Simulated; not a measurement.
# Calculated records

```json
{"subject": "ZnCu2SiS4: unfolded bands", "lattice_ang": [[7.4374, 0.0, 0.0], [0.0, 6.4001, 0.0], [0.0, 0.0, 6.1394]], "atoms": [["Zn", 0.5, 0.6525, 0.3412], ["Zn", 0.0, 0.3475, 0.8412], ["Cu", 0.7474, 0.8257, 0.8372], ["Cu", 0.7526, 0.1743, 0.3372], ["Cu", 0.2526, 0.8257, 0.8372], ["Cu", 0.2474, 0.1743, 0.3372], ["S", 0.7627, 0.8276, 0.4589], ["S", 0.7373, 0.1724, 0.9589], ["S", 0.2373, 0.8276, 0.4589], ["S", 0.2627, 0.1724, 0.9589], ["S", 0.5, 0.3216, 0.4961], ["S", 0.0, 0.6784, 0.9961], ["S", 0.5, 0.6389, 0.9632], ["S", 0.0, 0.3611, 0.4632], ["Si", 0.5, 0.3257, 0.8451], ["Si", 0.0, 0.6743, 0.3451]], "method": "DFT, LDA, plane-wave PAW, default files, scalar-relativistic", "program": "unnamed code", "settings_of_one_run": "cutoff 420 eV, 4×4×4 k-mesh, Fermi-Dirac occupations, smearing width 0.02 eV, photon energies (21.2, 150, 1486.7, 5414.7, 9251.7) eV, gaussian fwhm 0.35 eV, lorentzian fwhm at zero 0.1 eV, sample temperature 77 K, light linear, analyser angle 10 deg from the beam (unpolarised) or the polarisation (linear), emission gaussian fwhm 0.5 eV, DOS k mesh 6×6×6, DOS method tetrahedron, spectral half width 0.2 eV, supercell matrix ([2, 0, 0], [1, 2, 0], [0, 0, 1]), primitive lattice ([3.7187, 0.0, 0.0], [-1.85935, 3.20005, 0.0], [0.0, 0.0, 6.1394]) Å, paw", "cost": "2 runs, 1.8 min in all on 4 threads of Intel Xeon Platinum 8375C at 2.90GHz (Ice Lake), shared host (the runs of this entry)", "notes": "Semilocal Kohn–Sham gaps are too small.", "results": {"least_gap_of_the_main_run_on_its_meshes_and_path": "1.16 eV", "valence_top_among_the_solved_points": "0.00 eV, weight 0.56 at (0.00, 0.00, 0.00) of the small cell's zone", "conduction_bottom_among_the_solved_points": "1.16 eV, weight 0.68 at (0.00, 0.00, 0.00) of the small cell's zone", "weight_of_the_stored_levels_near_the_edges_6_ev_each_way_at_most_held_by_levels_of_under_half_a_state": "60 %, in 20.2 levels a point", "strongest_listed_peak_within_13_ev_of_the_zero_at_1486p7_ev": "7.3 eV binding, mostly Zn 3d", "strongest_listed_peak_within_13_ev_of_the_zero_at_21p2_ev": "3.4 eV binding, mostly S 3p", "zn_3d_centre_of_the_filled_part": "-7.14 eV (10.0 states an atom)"}}
```

[Logs are printed without paths, hosts, clocks, repeated set-up lines and the standing remarks that a program may print on its own settings, such as how far it seeks lower states.]

[Hosts, paths, dates, database ids (printed as entryN), source tags and the programs' standing remarks are cut or masked in the printed files.]

[Maps of the electrostatic potential energy from the program leave out the sawtooth potential of an applied field or a dipole correction, so their vacuum need not be flat; work functions include it.]
